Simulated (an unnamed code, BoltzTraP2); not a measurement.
# Carriers in RbO, part 2 of 4

How do electrons and holes move in RbO? Find the band edges, their curvature and the transport coefficients against doping.

unnamed code; DFT LDA, scalar-relativistic, plane waves, PAW.

So far, gap on the ground-state mesh (eV): step 2 (a first look on a coarse mesh) 1.57; step 3 (relaxing cell and atoms, k-mesh 8×8×8, smearing width 0.02 eV) 1.76. The relaxed cell has a, b, c = 4.062, 5.811, 6.832 Å (conventional setting).

The database entry behind the starting cell has ideal inner coordinates that were not refined, so it need not match the best structure at ambient conditions.

### 6. Bands over the whole zone

Transport needs the bands over the whole zone. They are solved at fixed density on 12×12×12 points, with empty bands.

input.yaml

```yaml
crystal:
  lattice:
    - [-2.0309312972, 2.9054242089, 3.4159227646]
    - [2.0309312972, -2.9054242089, 3.4159227646]
    - [2.0309312972, 2.9054242089, -3.4159227646]
  atoms:
    - { symbol: Rb, position: [0.746062808, 0.746062808, 0.0] }
    - { symbol: Rb, position: [0.253937192, 0.253937192, 0.0] }
    - { symbol: O, position: [0.6265324784, 0.0, 0.6265324784] }
    - { symbol: O, position: [0.3734675216, 0.0, 0.3734675216] }
kpoints:
  mp_grid: { grid: [8, 8, 8] }
  band_path:
    path:
      - [[0.0, 0.0, 0.0], [0.5, 0.5, -0.5], [0.33837194, 0.66162806, -0.33837194]]
      - [[-0.33837194, 0.33837194, 0.33837194], [0.0, 0.0, 0.0], [0.43086021, -0.43086021, 0.43086021]]
      - [[0.56913979, 0.43086021, -0.43086021], [0.5, 0.5, -0.5]]
      - [[0.0, 0.0, 0.0], [0.0, 0.5, 0.0], [0.25, 0.25, 0.25], [0.5, 0.0, 0.0], [0.0, 0.0, 0.0], [0.0, 0.0, 0.5], [0.25, 0.25, 0.25]]
    npoints: 8
hamiltonian:
  xc: lda
scf:
  occupations: { method: gaussian, width: 0.01 }
  n_extra_bands: 10
output:
  eigenvalues: true
  boltztrap: { nscf_kmesh: [12, 12, 12] }
checkpoint:
  read: start.run
  write: ck
  compress: false
  write_wavefunctions: false
  write_every: 100000
```

Launch:

```console
dft run input.yaml --threads 2 --pin off --max-ram 5120MiB --backend cpu --events-out ev --progress --plain --runs-dir out
```

Numbers of over 12 decimals in the logs are rounded to 6 here.

The log of the run:

```text
[...]
Crystal: 4 atoms, lattice volume = 80.626 Å³
Basis set: ecut = 420 eV, 1585 PW (Γ)
Bands: 25, of which v1, the nominal top of the filled ones, is band 15 counted from 1 (14 counted from 0)
Symmetry: 8 space group operations
[...]
k-points: 95 of 512
[...]
Stability of the state it starts from, as read at its close in the unpolarized treatment: not read negative (Ritz values of 1 − χ₀K, real part plus size of imaginary part, from 1.1 to 3.9, by its mixing steps under the symmetry group of the SCF that read it)
[...]
SCF iter   3: F=-7451.355852 eV  HF=-7451.355852 eV  |F-HF|=2.37e-9  |Δ(HF+E_count)|=   5.25e-9  Δρ=1.89e-6  dr2=2.69e-9  ethr=2.64e-11  ⟨swp⟩=1.0  Hψ=6131  notcnv=0
SCF 1 converged in 3 iterations: F = -7451.355852 eV  dr2 = 2.69e-9
[...]
NSCF: frozen V_eff on 92 k-points
[...]
SCF converged after 3 iterations
Free energy (F): -7451.355852 eV
[...]
Internal energy: -7451.355852 eV  (E = F + TS)
E sigma→0 (E₀):  -7451.355852 eV
Fermi energy:    7.338256 eV
[...]
--- Band table (eV; the first three rows and the last of 95) ---
  k-point 0: bands = [... 11 lower, 2.2411, 2.2691, 5.7121, 6.4576, 8.3534, 9.5614, 10.6209, 12.0523, ... 6 higher]
  k-point 1: bands = [... 11 lower, 2.2648, 2.3591, 5.7051, 6.3684, 8.5367, 9.9187, 10.8741, 12.2488, ... 6 higher]
  k-point 2: bands = [... 11 lower, 2.3276, 2.5459, 5.6890, 6.1195, 9.0007, 10.4832, 11.5669, 11.9084, ... 6 higher]
  k-point 94: bands = [... 11 lower, 1.9606, 2.6584, 5.9184, 6.0925, 8.9824, 10.5020, 11.1061, 11.5023, ... 6 higher]
```

Elapsed: 13 s, on 2 threads of Arm Neoverse V2, shared host; peak memory 0.48 GiB.

The electronic bands at the labelled points (eV, zero at the Fermi level of the run; v1 is the highest filled band, c1 the lowest empty one):

```
     point     v4     v3     v2     v1    c1    c2    c3    c4
         Γ  -5.10  -5.07  -1.63  -0.88  1.01  2.22  3.28  4.71
   halfway  -5.22  -4.86  -1.45  -1.18  2.00  2.85  2.90  5.54
         X  -5.38  -4.68  -1.42  -1.25  1.64  3.16  3.77  4.16
   halfway  -5.19  -4.69  -1.44  -1.32  1.83  3.18  3.94  4.28
        F2  -4.86  -4.69  -1.48  -1.45  2.03  3.20  4.55  4.56
jump to Σ0  -4.86  -4.69  -1.48  -1.45  2.03  3.20  4.55  4.56
   halfway  -4.93  -4.71  -1.70  -1.16  2.17  2.86  4.12  5.22
         Γ  -5.10  -5.07  -1.63  -0.88  1.01  2.22  3.28  4.71
   halfway  -5.01  -4.94  -1.44  -1.26  1.06  3.18  4.51  4.90
        Y0  -5.32  -4.70  -1.44  -1.26  1.67  2.93  3.94  4.42
jump to U0  -5.32  -4.70  -1.44  -1.26  1.67  2.93  3.94  4.42
   halfway  -5.36  -4.68  -1.43  -1.25  1.65  3.09  3.81  4.24
         X  -5.38  -4.68  -1.42  -1.25  1.64  3.16  3.77  4.16
 jump to Γ  -5.10  -5.07  -1.63  -0.88  1.01  2.22  3.28  4.71
   halfway  -4.96  -4.85  -1.65  -1.11  1.94  2.76  3.98  5.14
         R  -4.74  -4.69  -1.67  -1.30  2.26  3.14  5.15  5.43
   halfway  -4.75  -4.68  -1.69  -1.46  2.57  3.03  4.46  4.69
         W  -4.76  -4.67  -1.68  -1.65  2.90  3.01  4.06  4.11
   halfway  -4.83  -4.83  -1.55  -1.52  2.05  3.58  4.36  4.81
         S  -5.07  -4.86  -1.40  -1.36  1.69  3.73  3.89  4.91
   halfway  -5.07  -4.98  -1.51  -1.12  1.21  3.07  3.79  4.57
         Γ  -5.10  -5.07  -1.63  -0.88  1.01  2.22  3.28  4.71
   halfway  -5.01  -4.79  -1.65  -1.22  1.66  3.15  4.23  4.57
         T  -4.87  -4.60  -1.69  -1.68  2.59  2.86  3.35  5.01
   halfway  -4.81  -4.64  -1.68  -1.67  2.74  2.93  3.57  4.68
         W  -4.76  -4.67  -1.68  -1.65  2.90  3.01  4.06  4.11
```

The electronic bands as a text plot (rows in eV, shown from -5.4 to 5.7 only; labels by their first letter):

```
    5.4 |++++++++++++ ++++++     ++++++++     + +   +++++ + +
    5.0 | +  +      ++  ++  ++++   +++ +++     + ++    +++ ++++
    4.5 |+    +   ++++    ++ + ++     +   +   +++  ++++   +    +
    4.1 |      +++    +         +++  +     ++++ ++++     +++    +
    3.6 |     +++      ++   +     +++         ++++++++  +   + ++
    3.1 |+++ +++++++++   +++ ++  ++   ++++++++      + ++  ++++ ++
    2.7 |  ++         ++    +  ++   ++    ++++       +  ++   ++++
    2.2 |++ +     +++++ ++++       +  ++++    ++      ++    +
    1.8 |  + +++++     +       ++++ ++          +++       ++
    1.3 |++             ++    +    +               ++   ++
    0.8 |                 ++++                       +++
    0.4 |
   -0.1 |
   -0.5 |
   -1.0 |****         *******      ****             *******
   -1.5 |*************  *****************************************
   -1.9 |             **
   -2.4 |
   -2.8 |
   -3.3 |
   -3.8 |
   -4.2 |
   -4.7 |   ************      *****  ***************     ********
   -5.1 |**********   ****************          ************
         Γ     X  F|Σ     Γ     YX|Γ    R   W    S     Γ     T  W
```

The path shows an indirect gap of 1.77 eV (valence top at Γ, conduction bottom between Γ and Y0). The least direct gap is 1.87 eV.

### 7. Locating the extrema

An extremum need not lie on a mesh point. Small steps around each candidate give slope and curvature, and a Newton step moves towards the true extremum.

input.yaml, the sections that differ from step 6:

```yaml
kpoints:
  mp_grid: { grid: [8, 8, 8] }
output:
  eigenvalues: true
  eigenstates:
    kpoints:
      - [0.083333333, -0.083333333, 0.083333333]
      - [0.064215326, -0.064215326, 0.102451341]
      - [0.110683309, -0.110683309, 0.110683309]
      - [0.115488846, -0.05117782, 0.05117782]
      - [0.089154214, -0.089154214, 0.11619116]
      - [0.050475507, -0.050475507, 0.077512453]
      - [0.092552242, -0.047077479, 0.074114425]
      - [0.047077479, -0.092552242, 0.119589188]
      - [0.125410068, -0.079935306, 0.079935306]
      - [0.079935306, -0.125410068, 0.125410068]
      - [0.102451341, -0.102451341, 0.064215326]
      - [0.055983357, -0.055983357, 0.055983357]
      - [0.05117782, -0.115488846, 0.115488846]
      - [0.077512453, -0.077512453, 0.050475507]
      - [0.11619116, -0.11619116, 0.089154214]
      - [0.074114425, -0.119589188, 0.092552242]
      - [0.119589188, -0.074114425, 0.047077479]
      - [0.041256598, -0.086731361, 0.086731361]
      - [0.086731361, -0.041256598, 0.041256598]
# crystal, hamiltonian, scf, checkpoint: as in step 6
```

The log of the run:

```text
[...]
Crystal: 4 atoms, lattice volume = 80.626 Å³
Basis set: ecut = 420 eV, 1585 PW (Γ)
Bands: 25, of which v1, the nominal top of the filled ones, is band 15 counted from 1 (14 counted from 0)
Symmetry: 8 space group operations
[...]
k-points: 95 of 512
[...]
SCF iter   3: F=-7451.355852 eV  HF=-7451.355852 eV  |F-HF|=2.37e-9  |Δ(HF+E_count)|=   5.25e-9  Δρ=1.89e-6  dr2=2.69e-9  ethr=2.64e-11  ⟨swp⟩=1.0  Hψ=6131  notcnv=0
SCF 1 converged in 3 iterations: F = -7451.355852 eV  dr2 = 2.69e-9
[...]
SCF converged after 3 iterations
Free energy (F): -7451.355852 eV
[...]
Internal energy: -7451.355852 eV  (E = F + TS)
E sigma→0 (E₀):  -7451.355852 eV
Fermi energy:    7.338256 eV
[...]
--- Band table (eV; the first three rows and the last of 95) ---
  k-point 0: bands = [... 11 lower, 2.2411, 2.2691, 5.7121, 6.4576, 8.3534, 9.5614, 10.6209, 12.0523, ... 6 higher]
  k-point 1: bands = [... 11 lower, 2.2648, 2.3591, 5.7051, 6.3684, 8.5367, 9.9187, 10.8741, 12.2488, ... 6 higher]
  k-point 2: bands = [... 11 lower, 2.3276, 2.5459, 5.6890, 6.1195, 9.0007, 10.4832, 11.5669, 11.9084, ... 6 higher]
  k-point 94: bands = [... 11 lower, 1.9606, 2.6584, 5.9184, 6.0925, 8.9824, 10.5020, 11.1061, 11.5023, ... 6 higher]
```

Run time: 4.3 s. Hardware: 2 threads; peak memory 0.4 GiB.

### 8. Locating the extrema

input.yaml, the sections that differ from step 7:

```yaml
output:
  eigenvalues: true
  eigenstates:
    kpoints:
      - [0.124358298, -0.124358298, 0.124358298]
      - [0.117985628, -0.117985628, 0.130730967]
      - [0.133474956, -0.133474956, 0.133474956]
      - [0.135076802, -0.113639793, 0.113639793]
      - [0.126298591, -0.126298591, 0.135310906]
      - [0.113405689, -0.113405689, 0.122418004]
      - [0.127431267, -0.112273013, 0.121285328]
      - [0.112273013, -0.127431267, 0.136443582]
      - [0.138383876, -0.123225622, 0.123225622]
      - [0.123225622, -0.138383876, 0.138383876]
      - [0.130730967, -0.130730967, 0.117985628]
      - [0.115241639, -0.115241639, 0.115241639]
      - [0.113639793, -0.135076802, 0.135076802]
      - [0.122418004, -0.122418004, 0.113405689]
      - [0.135310906, -0.135310906, 0.126298591]
      - [0.121285328, -0.136443582, 0.127431267]
      - [0.136443582, -0.121285328, 0.112273013]
      - [0.110332719, -0.125490973, 0.125490973]
      - [0.125490973, -0.110332719, 0.110332719]
# crystal, kpoints, hamiltonian, scf, checkpoint: as in step 7
```

The log of the run:

```text
[...]
Crystal: 4 atoms, lattice volume = 80.626 Å³
Basis set: ecut = 420 eV, 1585 PW (Γ)
Bands: 25, of which v1, the nominal top of the filled ones, is band 15 counted from 1 (14 counted from 0)
Symmetry: 8 space group operations
[...]
k-points: 95 of 512
[...]
--- Band table (eV; the first three rows and the last of 95) ---
  k-point 0: bands = [... 11 lower, 2.2411, 2.2691, 5.7121, 6.4576, 8.3534, 9.5614, 10.6209, 12.0523, ... 6 higher]
  k-point 1: bands = [... 11 lower, 2.2648, 2.3591, 5.7051, 6.3684, 8.5367, 9.9187, 10.8741, 12.2488, ... 6 higher]
  k-point 2: bands = [... 11 lower, 2.3276, 2.5459, 5.6890, 6.1195, 9.0007, 10.4832, 11.5669, 11.9084, ... 6 higher]
  k-point 94: bands = [... 11 lower, 1.9606, 2.6584, 5.9184, 6.0925, 8.9824, 10.5020, 11.1061, 11.5023, ... 6 higher]
[key lines of the parts left out:]
SCF converged after 3 iterations
Free energy (F): -7451.355852 eV
Fermi energy:    7.338256 eV
```

The job ended after 4.3 s (2 threads; peak memory 0.4 GiB).

### 9. Effective masses

Central differences along 13 directions give the curvature at each extremum. Two step lengths are used, which the caption names.

input.yaml, the sections that differ from step 8:

```yaml
output:
  eigenvalues: true
  eigenstates:
    kpoints:
      - [0.122677508, -0.122677508, 0.122677508]
      - [0.120091646, -0.120091646, 0.12526337]
      - [0.126376809, -0.126376809, 0.126376809]
      - [0.127026796, -0.11832822, 0.11832822]
      - [0.123464828, -0.123464828, 0.127121789]
      - [0.118233226, -0.118233226, 0.121890187]
      - [0.123924438, -0.117773616, 0.121430577]
      - [0.117773616, -0.123924438, 0.127581399]
      [... 204 more points cut here ...]
# crystal, kpoints, hamiltonian, scf, checkpoint: as in step 8
```

The log of the run:

```text
[...]
Crystal: 4 atoms, lattice volume = 80.626 Å³
Basis set: ecut = 420 eV, 1585 PW (Γ)
Bands: 25, of which v1, the nominal top of the filled ones, is band 15 counted from 1 (14 counted from 0)
Symmetry: 8 space group operations
[...]
k-points: 95 of 512
[...]
SCF iter   3: F=-7451.355852 eV  HF=-7451.355852 eV  |F-HF|=2.37e-9  |Δ(HF+E_count)|=   5.25e-9  Δρ=1.89e-6  dr2=2.69e-9  ethr=2.64e-11  ⟨swp⟩=1.0  Hψ=6131  notcnv=0
SCF 1 converged in 3 iterations: F = -7451.355852 eV  dr2 = 2.69e-9
[...]
SCF converged after 3 iterations
Free energy (F): -7451.355852 eV
[...]
Internal energy: -7451.355852 eV  (E = F + TS)
E sigma→0 (E₀):  -7451.355852 eV
Fermi energy:    7.338256 eV
[...]
--- Band table (eV; the first three rows and the last of 95) ---
  k-point 0: bands = [... 11 lower, 2.2411, 2.2691, 5.7121, 6.4576, 8.3534, 9.5614, 10.6209, 12.0523, ... 6 higher]
  k-point 1: bands = [... 11 lower, 2.2648, 2.3591, 5.7051, 6.3684, 8.5367, 9.9187, 10.8741, 12.2488, ... 6 higher]
  k-point 2: bands = [... 11 lower, 2.3276, 2.5459, 5.6890, 6.1195, 9.0007, 10.4832, 11.5669, 11.9084, ... 6 higher]
  k-point 94: bands = [... 11 lower, 1.9606, 2.6584, 5.9184, 6.0925, 8.9824, 10.5020, 11.1061, 11.5023, ... 6 higher]
```

The job ended after 10 s (2 threads; peak memory 0.43 GiB).

Numbers from this step:

* gap: 1.761 eV
* least direct gap at the extrema: 1.896 eV

Principal masses from central differences at 0.008 and 0.03 1/Å; none where several bands meet, where no mass tensor could be fitted or where the gap at the point is too small for a parabola. Band extrema:

```
      band       point      k1       k2      k3  valleys in the zone  degeneracy  E - E_VBM (eV)  direct gap there (eV)  m1 (m_e)  m2 (m_e)  m3 (m_e)  DOS mass of one valley (m_e)  conductivity mass (m_e)  non-parabolicity (1/eV)
conduction  Γ-Y_0 0.28  0.1227  -0.1227  0.1227                    2           1           1.761                  1.914     0.549     0.555     0.886                         0.646                    0.631                        -
conduction           X    -0.5     -0.5    -0.5                    1           1           2.525                   2.89      0.81      0.99      2.58                          1.27                     1.14                        -
   valence           Γ       0        0       0                    1           1               0                  1.896      1.57      1.97      3.03                          2.11                     2.04                        -
   valence           X    -0.5     -0.5    -0.5                    1           1         -0.3651                   2.89       3.7      3.88      12.4                          5.62                     4.93                        -
```

Cartesian directions of the cell. Directional masses, by row:

```
      band       point  branch from the edge  offset from the edge (eV)  m along 100 (m_e)  m along 010 (m_e)  m along 001 (m_e)  m along 110 (m_e)  m along 101 (m_e)  m along 011 (m_e)  m along 111 (m_e)
conduction  Γ-Y_0 0.28                     1                          0              0.547              0.893              0.552              0.677              0.556              0.682               0.63
conduction           X                     1                          0              0.991               2.59               0.81               1.43              0.892               1.23               1.14
   valence           Γ                     1                          0               3.05               1.58               1.98               2.08                2.4               1.76               2.01
   valence           X                     1                          0                3.8               13.8               3.93               5.97               3.71               5.12               5.11
```

Band alignment, in eV, zero at the valence-band maximum:

```
                       energy (eV)
conduction Γ-Y_0 0.28         1.76
         conduction X         2.52
            valence Γ         0.00
            valence X        -0.36
```

The refined gap is 1.761 eV, within a few meV of the value on the ground-state mesh.

(Continued in part 3 of 4.)

[Launcher and loader lines and one remark on files are left out of these logs.]

[Logs are printed without paths, hosts, clocks, repeated set-up lines and the standing remarks that a program may print on its own settings, such as how far it seeks lower states.]

[Hosts, paths, dates, database ids (printed as entryN), source tags and the programs' standing remarks are cut or masked in the printed files.]
